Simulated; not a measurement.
**MgAl2C2 (P-3m1): how far the smearing width must go**

Aim: find how far the smearing width can be loosened while the forces stay near those of the strictest setting.

Method: Kohn-Sham DFT, PBE, PAW, plane waves.

**1. Starting point**

The cell holds 90 atoms: 18 Mg, 36 Al and 36 C. Its edges and angles: a = 10.131 Å, b = 10.131 Å, c = 11.634 Å, α = 90.0°, β = 90.0°, γ = 120.0°. MgAl2C2, space group P-3m1, entry of the Crystallography Open Database, 3 x 3 x 2 conventional cells; every coordinate displaced by a Gaussian of 0.01 A.

**2. The script**

ASE makes the structure inside the script; the seeds are typed, so the same atoms come back each time. The 2×2×1 mesh puts more points along the shorter directions, so that along the periodic directions points times cell width come to 11.6 Å or more. The narrowest smearing is the reference; the free energy moves with the width through its entropy term.

converge.py

```python
import time
import warnings
import numpy as np
from ase.spacegroup import crystal
import dft as az

warnings.simplefilter("ignore", az.DeckWarning)
u = crystal(['Mg', 'Al', 'C'], [[0, 0, 0], [0.33333, 0.66667, 0.3773], [0.33333, 0.66667, 0.7346]],
            spacegroup=164, setting=1, cellpar=[3.377, 3.377, 5.817, 90, 90, 120])
atoms = u.repeat([3, 3, 2])
atoms.rattle(0.01, seed=50189)
atoms.wrap()
print(f"{len(atoms)} atoms ({atoms.get_chemical_formula()}), volume {atoms.get_volume():.1f} A^3")

base = (
    az.Crystal.from_ase(atoms)
    .calculation()
    .functional("pbe")
    .basis(450)
    .kpoints(2, 2, 1)
    .forces()
    .band_table()
    .stress()
)

def gap_of(report):
    e = np.concatenate(report["eigenvalues_ev"]); f = np.concatenate(report["occupations"])
    f = f / f.max()  # a half-filled level counts on both sides, so the gap is then zero
    return e[f > 0.3].max(), e[f < 0.7].min()

rows = []
for width in [0.5, 0.3, 0.2, 0.1, 0.05, 0.02]:
    start = time.time()
    try:
        r = base.occupations("gaussian", width=width).run(threads=4).report
    except az.DftError as error:
        print(width, 'failed:', str(error)[:110])
        continue
    homo, lumo = gap_of(r)
    rows.append((width, r['free_energy_ev'] / len(atoms), np.array(r['forces_ev_ang']), max(lumo - homo, 0), np.trace(r['stress_gpa']) / 3, r['n_iterations'], time.time() - start))
    print(width, f"F = {r['free_energy_ev']:.4f} eV, {r['n_iterations']} iterations, {time.time() - start:.0f} s", flush=True)

ref = rows[-1]
scale = np.sqrt(np.mean(ref[2] ** 2))
print(f"r.m.s. force of the reference: {scale:.3f} eV/A")
print("   width  dE (meV/atom)  dF rms (meV/A)  dF (%)  gap (eV)  P (GPa)  iter  time (s)")
for name, e, f, gap, p, n, t in rows:
    df = np.sqrt(np.mean((f - ref[2]) ** 2))
    print(f"{str(name):>8s} {1000 * (e - ref[1]):14.2f} {1000 * df:15.2f} {100 * df / scale:7.2f} {gap:9.3f} {p:8.2f} {n:5d} {t:9.1f}")
```

The run is started by

```
$ python converge.py
```

What it wrote:

```text
90 atoms (C36Al36Mg18), volume 1034.1 A^3
0.5 F = -63008.9400 eV, 7 iterations, 21 s
0.3 F = -63008.9359 eV, 8 iterations, 17 s
0.2 F = -63008.9359 eV, 8 iterations, 16 s
0.1 F = -63008.9359 eV, 7 iterations, 16 s
0.05 F = -63008.9359 eV, 7 iterations, 15 s
0.02 F = -63008.9359 eV, 7 iterations, 15 s
r.m.s. force of the reference: 1.174 eV/A
   width  dE (meV/atom)  dF rms (meV/A)  dF (%)  gap (eV)  P (GPa)  iter  time (s)
     0.5          -0.05            0.58    0.05     1.681     3.04     7      21.0
     0.3          -0.00            0.02    0.00     1.681     3.04     8      16.6
     0.2          -0.00            0.02    0.00     1.681     3.04     8      15.6
     0.1          -0.00            0.01    0.00     1.681     3.03     7      15.9
    0.05           0.00            0.00    0.00     1.681     3.04     7      15.0
    0.02           0.00            0.00    0.00     1.681     3.04     7      14.7
```

The job ended after 100 s (4 threads of AMD EPYC 9R14 (Zen 4), shared host; peak memory 6.2 GiB).

**3. Summary of results**

* reference run: 0.02, 15 s
* r.m.s. force component of the reference: 1.17 eV/Å
* largest r.m.s. force difference: 0.583 meV/Å (0.5)
* smallest r.m.s. force difference: 0.00413 meV/Å (0.05)
* energy differences: -0.0460 to 0 meV/atom
* pressure: 3.03 GPa (0.1) to 3.04 GPa (0.5)

**Reading.** Widths up to 0.5 eV keep the forces within 1 % of those at the narrowest. That holds here because a gap keeps the occupations nearly whole; it need not in a metal. The cell is far from relaxed, so 1 % of its forces is a lenient mark.

[Logs are printed without paths, hosts, clocks, repeated set-up lines and the standing remarks that a program may print on its own settings, such as how far it seeks lower states.]

[Hosts, paths, dates, database ids (printed as entryN), source tags and the programs' standing remarks are cut or masked in the printed files.]

[Scripts of this kind were picked in part by their result: those with far moves, changed bonds, near-zero gaps or large misses at database cells are mostly left out.]
